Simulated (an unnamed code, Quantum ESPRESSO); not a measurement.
# The valence band of LaB6 as photoemission sees it, part 6 of 8

Wanted: projected DOS of LaB6, weighted into photoemission and X-ray emission spectra, at several levels of theory.

The unnamed code and Quantum ESPRESSO 7.5; DFT, PBEsol, plane-wave PAW, default files, scalar-relativistic (the session's first sound run).

So far. Step 5 (With LDA): Of the bands kept, 1 crosses the Fermi level on this path. Step 7 (Quantum ESPRESSO: self-consistent run): The run ends at a pressure of -3.66 GPa, with forces up to 0.63 eV/Å.

**9. Projected DOS and spectra**

Level of this step: DFT, PBEsol, plane waves, ultrasoft GBRV pseudopotentials, scalar-relativistic (Quantum ESPRESSO).

projwfc.x splits the states by atom and shell, which the spectra need, since each shell has its own cross section.

Contents of projwfc.in:

```
&projwfc
  prefix = 'pes'
  outdir = './tmp'
  filpdos = 'pes'
  ngauss = 0
  degauss = 0.00735
  DeltaE = 0.05
  Emin = -15.88
  Emax = 24.12
/
```

On the command line:

```console
$ OMP_NUM_THREADS=1 mpirun -n 2 projwfc.x -nk 2 -in projwfc.in > projwfc.out
```

Log:

```text
[banner, memory and clock lines left out]
Program PROJWFC v.7.5 starts

          URL

     ./tmp/pes.save/

     IMPORTANT: XC functional enforced from input :
     Exchange-correlation= PBESOL
                           (   1   4  10   8   0   0   0)
     Any further DFT definition will be discarded
     Please, verify this is what you really want

     G-vector sticks info

     Check: negative core charge=   -0.000001

     negative rho (up, down):  4.894E-02 0.000E+00

     Gaussian broadening (read from input): ngauss,degauss=   0    0.007350

     Calling projwave ....

  Problem Sizes
  natomwfc =           44
  nbnd     =           33
  nkstot   =           84
  npwx     =         2103
  nkb      =           80

     Atomic states used for projection
     (read from pseudopotential files):

     state #   1: atom   1 (La ), wfc  1 (l=0 m= 1)
     state #   2: atom   1 (La ), wfc  2 (l=1 m= 1)
     state #   3: atom   1 (La ), wfc  2 (l=1 m= 2)
     state #   4: atom   1 (La ), wfc  2 (l=1 m= 3)
     state #   5: atom   1 (La ), wfc  3 (l=2 m= 1)
     state #   6: atom   1 (La ), wfc  3 (l=2 m= 2)
     state #   7: atom   1 (La ), wfc  3 (l=2 m= 3)
     state #   8: atom   1 (La ), wfc  3 (l=2 m= 4)
     state #   9: atom   1 (La ), wfc  3 (l=2 m= 5)
     state #  10: atom   1 (La ), wfc  4 (l=0 m= 1)
     state #  11: atom   1 (La ), wfc  5 (l=1 m= 1)
     state #  12: atom   1 (La ), wfc  5 (l=1 m= 2)
     state #  13: atom   1 (La ), wfc  5 (l=1 m= 3)
     state #  14: atom   1 (La ), wfc  6 (l=3 m= 1)
     state #  15: atom   1 (La ), wfc  6 (l=3 m= 2)
     state #  16: atom   1 (La ), wfc  6 (l=3 m= 3)
     state #  17: atom   1 (La ), wfc  6 (l=3 m= 4)
     state #  18: atom   1 (La ), wfc  6 (l=3 m= 5)
     state #  19: atom   1 (La ), wfc  6 (l=3 m= 6)
     state #  20: atom   1 (La ), wfc  6 (l=3 m= 7)
     state #  21: atom   2 (B  ), wfc  1 (l=0 m= 1)
     state #  22: atom   2 (B  ), wfc  2 (l=1 m= 1)
     state #  23: atom   2 (B  ), wfc  2 (l=1 m= 2)
     state #  24: atom   2 (B  ), wfc  2 (l=1 m= 3)
     state #  25: atom   3 (B  ), wfc  1 (l=0 m= 1)
     state #  26: atom   3 (B  ), wfc  2 (l=1 m= 1)
     state #  27: atom   3 (B  ), wfc  2 (l=1 m= 2)
     state #  28: atom   3 (B  ), wfc  2 (l=1 m= 3)
     state #  29: atom   4 (B  ), wfc  1 (l=0 m= 1)
     state #  30: atom   4 (B  ), wfc  2 (l=1 m= 1)
     state #  31: atom   4 (B  ), wfc  2 (l=1 m= 2)
     state #  32: atom   4 (B  ), wfc  2 (l=1 m= 3)
     state #  33: atom   5 (B  ), wfc  1 (l=0 m= 1)
     state #  34: atom   5 (B  ), wfc  2 (l=1 m= 1)
     state #  35: atom   5 (B  ), wfc  2 (l=1 m= 2)
     state #  36: atom   5 (B  ), wfc  2 (l=1 m= 3)
     state #  37: atom   6 (B  ), wfc  1 (l=0 m= 1)
     state #  38: atom   6 (B  ), wfc  2 (l=1 m= 1)
     state #  39: atom   6 (B  ), wfc  2 (l=1 m= 2)
     state #  40: atom   6 (B  ), wfc  2 (l=1 m= 3)
     state #  41: atom   7 (B  ), wfc  1 (l=0 m= 1)
     state #  42: atom   7 (B  ), wfc  2 (l=1 m= 1)
     state #  43: atom   7 (B  ), wfc  2 (l=1 m= 2)
     state #  44: atom   7 (B  ), wfc  2 (l=1 m= 3)

 k =   0.0000000000  0.0000000000  0.0000000000
==== e(   1) =   -20.99831 eV ====
     psi = 0.957*[#   1]+0.016*[#  10]+0.003*[#  21]+0.003*[#  25]+0.003*[#  29]
          +0.003*[#  33]+0.003*[#  37]+0.003*[#  41]+0.001*[#  22]+0.001*[#  26]
          +0.001*[#  32]+0.001*[#  35]+0.001*[#  40]+0.001*[#  43]
    |psi|^2 = 1.000
==== e(   2) =    -4.66347 eV ====
     psi = 0.300*[#   2]+0.300*[#   3]+0.300*[#   4]+0.011*[#  11]+0.011*[#  12]
          +0.011*[#  13]+0.005*[#  23]+0.005*[#  24]+0.005*[#  27]+0.005*[#  28]
          +0.005*[#  30]+0.005*[#  31]+0.005*[#  34]+0.005*[#  36]+0.005*[#  38]
          +0.005*[#  39]+0.005*[#  42]+0.005*[#  44]
    |psi|^2 = 1.000
==== e(   3) =    -4.66347 eV ====
     psi = 0.300*[#   2]+0.300*[#   3]+0.300*[#   4]+0.011*[#  11]+0.011*[#  12]
          +0.011*[#  13]+0.005*[#  23]+0.005*[#  24]+0.005*[#  27]+0.005*[#  28]
          +0.005*[#  30]+0.005*[#  31]+0.005*[#  34]+0.005*[#  36]+0.005*[#  38]
          +0.005*[#  39]+0.005*[#  42]+0.005*[#  44]
    |psi|^2 = 1.000
==== e(   4) =    -4.66347 eV ====
     psi = 0.300*[#   2]+0.300*[#   3]+0.300*[#   4]+0.011*[#  11]+0.011*[#  12]
          +0.011*[#  13]+0.005*[#  23]+0.005*[#  24]+0.005*[#  27]+0.005*[#  28]
          +0.005*[#  30]+0.005*[#  31]+0.005*[#  34]+0.005*[#  36]+0.005*[#  38]
          +0.005*[#  39]+0.005*[#  42]+0.005*[#  44]
    |psi|^2 = 1.000
==== e(   5) =    -3.24895 eV ====
     psi = 0.168*[#  10]+0.102*[#  21]+0.102*[#  25]+0.102*[#  29]+0.102*[#  33]
          +0.102*[#  37]+0.102*[#  41]+0.034*[#  22]+0.034*[#  26]+0.034*[#  32]
          +0.034*[#  35]+0.034*[#  40]+0.034*[#  43]+0.017*[#   1]
    |psi|^2 = 0.997
==== e(   6) =     4.24355 eV ====
     psi = 0.137*[#  10]+0.126*[#  22]+0.126*[#  26]+0.126*[#  32]+0.126*[#  35]
          +0.126*[#  40]+0.126*[#  43]+0.026*[#   1]+0.013*[#  21]+0.013*[#  25]
          +0.013*[#  29]+0.013*[#  33]+0.013*[#  37]+0.013*[#  41]
    |psi|^2 = 0.996
==== e(   7) =     4.68515 eV ====
     psi = 0.050*[#  23]+0.050*[#  24]+0.050*[#  27]+0.050*[#  28]+0.050*[#  30]
          +0.050*[#  31]+0.050*[#  34]+0.050*[#  36]+0.050*[#  38]+0.050*[#  39]
          +0.050*[#  42]+0.050*[#  44]+0.035*[#  21]+0.035*[#  25]+0.035*[#  29]
          +0.035*[#  33]+0.035*[#  37]+0.035*[#  41]+0.020*[#  22]+0.020*[#  26]
          +0.020*[#  32]+0.020*[#  35]+0.020*[#  40]+0.020*[#  43]+0.018*[#   2]
          +0.018*[#   3]+0.018*[#   4]+0.003*[#  14]+0.002*[#  19]+0.002*[#  20]

    |psi|^2 = 0.997
==== e(   8) =     4.68515 eV ====
     psi = 0.050*[#  23]+0.050*[#  24]+0.050*[#  27]+0.050*[#  28]+0.050*[#  30]
          +0.050*[#  31]+0.050*[#  34]+0.050*[#  36]+0.050*[#  38]+0.050*[#  39]
          +0.050*[#  42]+0.050*[#  44]+0.035*[#  21]+0.035*[#  25]+0.035*[#  29]
[...]
|psi|^2 = 0.997
==== e(   9) =     4.68515 eV ====
     psi = 0.050*[#  23]+0.050*[#  24]+0.050*[#  27]+0.050*[#  28]+0.050*[#  30]
[...]
|psi|^2 = 0.997
==== e(  10) =     5.11261 eV ====
     psi = 0.087*[#   5]+0.087*[#   8]+0.082*[#  22]+0.082*[#  26]+0.082*[#  32]
[...]
+0.055*[#  29]+0.055*[#  33]+0.055*[#  37]+0.055*[#  41]
    |psi|^2 = 0.998
==== e(  11) =     5.11261 eV ====
     psi = 0.087*[#   5]+0.087*[#   8]+0.082*[#  22]+0.082*[#  26]+0.082*[#  32]
[...]
+0.055*[#  29]+0.055*[#  33]+0.055*[#  37]+0.055*[#  41]
    |psi|^2 = 0.998
==== e(  12) =    10.34933 eV ====
     psi = 0.068*[#  23]+0.068*[#  24]+0.068*[#  27]+0.068*[#  28]+0.068*[#  30]
[...]
|psi|^2 = 0.995
==== e(  13) =    10.34933 eV ====
[...]
+0.006*[#  35]+0.006*[#  40]+0.006*[#  43]
[...]
+0.001*[#  15]+0.001*[#  16]
[...]
+0.001*[#  15]+0.001*[#  16]
[...]
+0.001*[#  15]+0.001*[#  16]
[...]
k =   0.0000000000  0.0000000000  0.0833333333
[...]
+0.001*[#  40]+0.001*[#  43]
[...]
+0.001*[#  43]
[...]
+0.005*[#  39]+0.005*[#  42]+0.005*[#  44]
[...]
+0.005*[#  39]+0.005*[#  42]+0.005*[#  44]
[...]
+0.006*[#   4]
[...]
+0.007*[#   1]+0.004*[#  11]+0.004*[#  12]+0.004*[#  13]
[...]
+0.002*[#   9]+0.002*[#  19]+0.002*[#  20]
[...]
+0.002*[#   9]+0.002*[#  19]+0.002*[#  20]
[...]
+0.056*[#  29]+0.056*[#  33]+0.056*[#  37]+0.056*[#  41]
[...]
+0.002*[#  14]
[...]
+0.004*[#  18]
[...]
+0.002*[#  41]
[...]
+0.006*[#  29]+0.006*[#  33]+0.006*[#  37]+0.006*[#  41]
[...]
+0.003*[#  44]
[...]
psi = 0.979*[#  18]+0.004*[#   6]+0.004*[#   7]+0.004*[#   9]
[...]
+0.001*[#  13]
[...]
+0.001*[#  13]
[...]
+0.010*[#  18]
[...]
+0.002*[#  20]
[...]
+0.001*[#  20]
[...]
k =   0.0000000000  0.0000000000  0.1666666667
[...]
+0.002*[#  37]+0.001*[#  40]+0.002*[#  41]+0.001*[#  43]
[...]
+0.005*[#  39]+0.005*[#  42]+0.005*[#  44]
[...]
+0.005*[#  39]+0.005*[#  42]+0.005*[#  44]
[...]
+0.002*[#  42]+0.002*[#  44]
[...]
+0.007*[#   4]
[...]
+0.002*[#  14]+0.001*[#  19]+0.001*[#  20]
[...]
+0.002*[#  14]+0.001*[#  19]+0.001*[#  20]
[...]
+0.002*[#  38]+0.002*[#  39]+0.002*[#  42]+0.002*[#  44]
[...]
+0.001*[#  15]+0.001*[#  16]
[...]
+0.002*[#  14]+0.001*[#  19]+0.001*[#  20]
[...]
+0.002*[#  14]+0.002*[#   2]+0.002*[#   3]+0.002*[#   4]
[...]
+0.002*[#  14]+0.002*[#   2]+0.002*[#   3]+0.002*[#   4]
[...]
+0.016*[#  18]
[...]
+0.003*[#  41]
[...]
+0.042*[#  42]+0.042*[#  44]+0.004*[#  14]
[...]
+0.042*[#  42]+0.042*[#  44]+0.004*[#  14]
[...]
+0.002*[#  12]+0.002*[#  13]
[...]
+0.001*[#  44]
[...]
psi = 0.936*[#  18]+0.018*[#   6]+0.018*[#   7]+0.018*[#   9]
[...]
+0.001*[#  41]
[...]
+0.001*[#  11]+0.001*[#  12]+0.001*[#  13]
[...]
k =   0.0000000000  0.0000000000  0.2500000000
[...]
+0.002*[#  40]+0.002*[#  43]+0.001*[#   5]+0.001*[#   8]
[...]
+0.002*[#  15]+0.002*[#  16]+0.001*[#  19]+0.001*[#  20]
[...]
psi = 0.855*[#  18]+0.044*[#   6]+0.044*[#   7]+0.044*[#   9]
[...]
k =   0.0000000000  0.0000000000  0.3333333333
[...]
psi = 0.726*[#  18]+0.085*[#   6]+0.085*[#   7]+0.085*[#   9]
[...]
k =   0.0000000000  0.0000000000  0.4166666667
[...]
k =   0.0000000000  0.0000000000 -0.5000000000
[...]
+0.003*[#  19]+0.003*[#  20]
[...]
+0.006*[#  17]+0.002*[#  11]+0.002*[#  12]+0.002*[#  13]
[...]
+0.004*[#  41]+0.002*[#   1]
[...]
+0.034*[#  38]+0.034*[#  39]+0.034*[#  42]+0.034*[#  44]
[...]
[... cut ...]
[...]
+0.002*[#  13]+0.001*[#   2]+0.001*[#   3]+0.001*[#   4]
[...]
+0.002*[#   5]+0.002*[#   8]+0.001*[#  15]+0.001*[#  16]
[...]
+0.001*[#  35]+0.001*[#  40]+0.001*[#  43]
[...]
+0.002*[#  11]+0.002*[#  12]+0.002*[#  13]
[...]
+0.003*[#  37]+0.003*[#  41]+0.002*[#   5]+0.002*[#   8]
[...]
+0.001*[#  32]+0.001*[#  35]+0.001*[#  40]+0.001*[#  43]
[...]
+0.003*[#   6]+0.003*[#   7]+0.003*[#   9]
[...]
+0.003*[#  44]
[...]
+0.004*[#  13]+0.002*[#  14]
[...]
+0.002*[#  33]+0.002*[#  37]+0.002*[#  41]
[...]
+0.002*[#  14]
[...]
+0.003*[#  20]+0.002*[#  15]+0.002*[#  16]
[...]
+0.002*[#  40]+0.002*[#  43]
[...]
+0.001*[#  10]
[...]
k =   0.3333333333  0.4166666667 -0.5000000000
[...]
+0.001*[#  42]+0.001*[#  44]
[...]
+0.001*[#  40]+0.001*[#  43]
[...]
+0.001*[#  41]
[...]
+0.001*[#  12]+0.001*[#  13]
[...]
+0.009*[#  11]+0.009*[#  12]+0.009*[#  13]+0.001*[#  10]
[...]
+0.004*[#  11]+0.004*[#  12]+0.004*[#  13]
[...]
+0.006*[#  11]+0.006*[#  12]+0.006*[#  13]+0.001*[#  18]
    |psi|^2 = 0.997
==== e(   9) =     6.97953 eV ====
     psi = 0.069*[#  23]+0.069*[#  24]+0.069*[#  27]+0.069*[#  28]+0.069*[#  30]
[...]
+0.001*[#  43]
    |psi|^2 = 0.998
==== e(  10) =     7.42544 eV ====
     psi = 0.067*[#  23]+0.067*[#  24]+0.067*[#  27]+0.067*[#  28]+0.067*[#  30]
[...]
+0.005*[#  40]+0.005*[#  43]
    |psi|^2 = 0.998
==== e(  11) =     7.45495 eV ====
     psi = 0.069*[#  23]+0.069*[#  24]+0.069*[#  27]+0.069*[#  28]+0.069*[#  30]
[...]
+0.007*[#   6]+0.007*[#   7]+0.007*[#   9]
    |psi|^2 = 0.998
==== e(  12) =     8.89104 eV ====
     psi = 0.102*[#  22]+0.102*[#  26]+0.102*[#  32]+0.102*[#  35]+0.102*[#  40]
[...]
+0.001*[#  13]
    |psi|^2 = 0.997
==== e(  13) =     9.48355 eV ====
     psi = 0.115*[#  22]+0.115*[#  26]+0.115*[#  32]+0.115*[#  35]+0.115*[#  40]
[...]
+0.002*[#  17]+0.001*[#  15]+0.001*[#  16]
    |psi|^2 = 0.998
==== e(  14) =     9.67842 eV ====
     psi = 0.119*[#  22]+0.119*[#  26]+0.119*[#  32]+0.119*[#  35]+0.119*[#  40]
[...]
+0.001*[#  16]
    |psi|^2 = 0.998
==== e(  15) =    13.82878 eV ====
     psi = 0.142*[#  14]+0.138*[#  19]+0.138*[#  20]+0.136*[#  15]+0.136*[#  16]
          +0.132*[#  17]+0.022*[#   5]+0.022*[#   8]+0.009*[#  23]+0.009*[#  24]
          +0.009*[#  27]+0.009*[#  28]+0.009*[#  30]+0.009*[#  31]+0.009*[#  34]
          +0.009*[#  36]+0.009*[#  38]+0.009*[#  39]+0.009*[#  42]+0.009*[#  44]
          +0.003*[#  11]+0.003*[#  12]+0.003*[#  13]+0.002*[#   6]+0.002*[#   7]
          +0.002*[#   9]
    |psi|^2 = 0.990
==== e(  16) =    13.92782 eV ====
     psi = 0.145*[#  14]+0.139*[#  19]+0.139*[#  20]+0.135*[#  15]+0.135*[#  16]
          +0.129*[#  17]+0.061*[#  18]+0.006*[#  23]+0.006*[#  24]+0.006*[#  27]
          +0.006*[#  28]+0.006*[#  30]+0.006*[#  31]+0.006*[#  34]+0.006*[#  36]
          +0.006*[#  38]+0.006*[#  39]+0.006*[#  42]+0.006*[#  44]+0.005*[#   6]
          +0.005*[#   7]+0.005*[#   9]+0.003*[#  11]+0.003*[#  12]+0.003*[#  13]
          +0.002*[#  21]+0.002*[#  25]+0.002*[#  29]+0.002*[
```

Hardware: 2 MPI ranks of Arm Neoverse V2, shared host.

This step gave:

```
share of occupied states in no projected shell : 0.0021 of the occupied states in the window
DOS at the Fermi level                         : 0.8813 states/eV/cell
```

The DOS has structure finer than the step of the table below, so its rows give means over 1 eV, whole bins alone (the curve runs from -19.3 to 6.42 eV). Peaks (eV: height): total -16.8: 9.62, -14.7: 6.52, -3.3: 4.75, 2.1: 28.5; B 2p -14.7: 3.17, -4.6: 3.46, -4.0: 2.89, -3.3: 4.14; B 2s -14.7: 2.15, -9.7: 1.54, -8.5: 0.987, -7.9: 0.711; La 5d 3.4: 3.33, 5.2: 1.58; La 6p -16.8: 0.269, -14.7: 0.333, -9.7: 0.360, -4.7: 0.247.

Table of DOS by E, zero at the Fermi level; means over each step; 7 of 9 lines; values in states/eV/cell:

```csv
E (eV),total,B 2p,B 2s,La 5d,La 6p,La 4f,La 6s
-18,0.118,0.00868,0.0120,3.5e-4,0.00931,0,3.8e-4
-17,5.86,0.438,0.161,0.0224,0.119,6.2e-4,0.0245
-16,0.0198,4.9e-4,1.2e-4,1.3e-5,7.2e-4,0,3.4e-5
-15,1.77,0.822,0.601,0.0352,0.0964,0.00120,0.0208
-14,0.227,0.109,0.0707,0.00318,0.0140,2.3e-4,5.9e-4
-13,0,0,0,0,0,0,0
-12,0,0,0,0,0,0,0
-11,0.0253,0.0124,0.00892,8.9e-4,3.7e-4,0,0.00132
-10,1.87,0.857,0.685,0.102,0.137,0.00311,0.0424
-9,2.08,1.01,0.733,0.110,0.188,0.00704,0.0151
-8,1.62,0.960,0.454,0.0873,0.0996,0.00591,0.00502
-7,1.05,0.688,0.226,0.0638,0.0544,0.00448,0.00656
-6,1.61,1.16,0.239,0.131,0.0424,0.00919,0.0112
-5,2.58,2.06,0.189,0.190,0.0947,0.0186,0.0163
-4,3.24,2.65,0.143,0.319,0.0703,0.0354,0.00424
-3,3.12,2.77,0.0988,0.148,0.0283,0.0542,0.00622
-2,0.964,0.783,0.0153,0.121,0.00473,0.0349,0.00157
-1,0.509,0.259,0.00602,0.194,0.00103,0.0432,0.00121
0,0.869,0.403,0.0141,0.269,0.00667,0.159,0.00247
1,2.23,0.734,0.0615,0.381,0.0389,0.970,0.00308
2,11.9,0.573,0.0981,0.644,0.0191,10.5,0.00924
3,5.11,0.796,0.282,2.22,0.0301,1.68,0.0461
4,3.83,1.01,0.306,2.06,0.0513,0.283,0.0492
5,2.98,1.15,0.282,1.11,0.0982,0.0982,0.167
```

Maxima picked by a test of local sharpness, so broad peaks and shoulders can be missing; peaks within 0.45 eV of a curve's cut are left out. Valence peaks, by row, the first 40 of 54 rows:

```csv
photon energy (eV),binding energy (eV),height (% of the maximum within 13 eV),main shell,its share (%)
21.2,9.605,54.27,B 2p,59.77
21.2,8.505,39.72,B 2p,65.86
21.2,7.855,40.62,B 2p,70.05
21.2,6.305,41.08,B 2p,73.18
21.2,5.405,62.43,B 2p,77.1
21.2,4.455,100,B 2p,78.68
21.2,3.205,99.31,B 2p,86.21
21.2,1.805,30.34,B 2p,70.99
21.2,0.5046,24.55,La 5d,58.16
60,16.95,129.5,La 5p,88.17
60,14.65,66.95,B 2s,52.26
60,9.605,84.24,B 2s,60.36
60,8.555,57.02,B 2s,53.83
60,7.905,53.57,B 2s,47.35
60,6.305,46.69,B 2p,55.36
60,5.405,62.03,B 2p,66.68
60,4.455,91.16,B 2p,74.15
60,3.955,85.22,B 2p,72.46
60,3.205,100,B 2p,73.54
60,1.805,31.96,B 2p,57.93
60,0.3046,34.49,La 4f,63.18
150,16.95,209,La 5p,93.37
150,14.65,75.64,B 2s,63.23
150,9.605,93.95,B 2s,73.99
150,7.905,54.13,B 2s,64.05
150,7.055,34.76,B 2s,57.28
150,6.305,44.61,B 2s,48.9
150,5.355,55.27,B 2p,35.8
150,4.455,75.72,B 2p,42.73
150,3.855,78.32,La 4f,42.7
150,3.205,100,La 4f,51.35
150,1.805,45.56,La 4f,73.09
150,0.2046,84.18,La 4f,91.44
1487,16.95,1867,La 5p,99.33
1487,14.65,181.8,La 5p,76.71
1487,9.605,100,B 2s,40.57
1487,7.905,48.52,B 2s,41.71
1487,7.055,34.59,La 5d,45.72
1487,6.305,44.5,La 5d,51.8
1487,5.405,65.99,La 5d,55.82
```

Spectra as before, but with a recipe of its own (widths, and in some runs the light), which changes peak heights and what is resolved: Gaussian 0.3 eV, Lorentzian 0.05 eV plus 0.03 times the binding energy, unpolarised light, analyser at 54.7°, Fermi edge at 20 K; some photon energies differ too.

(Part 6 of 8 ends here.)

[Logs are printed without paths, hosts, clocks, repeated set-up lines and the standing remarks that a program may print on its own settings, such as how far it seeks lower states.]

[Hosts, paths, dates, database ids (printed as entryN), source tags and the programs' standing remarks are cut or masked in the printed files.]

[Maps of the electrostatic potential energy from the unnamed code leave out the sawtooth potential of an applied field or a dipole correction, so their vacuum need not be flat; work functions include it.]

[Peak lists hold at most the 14 tallest peaks of each spectrum; further lines can be left out.]
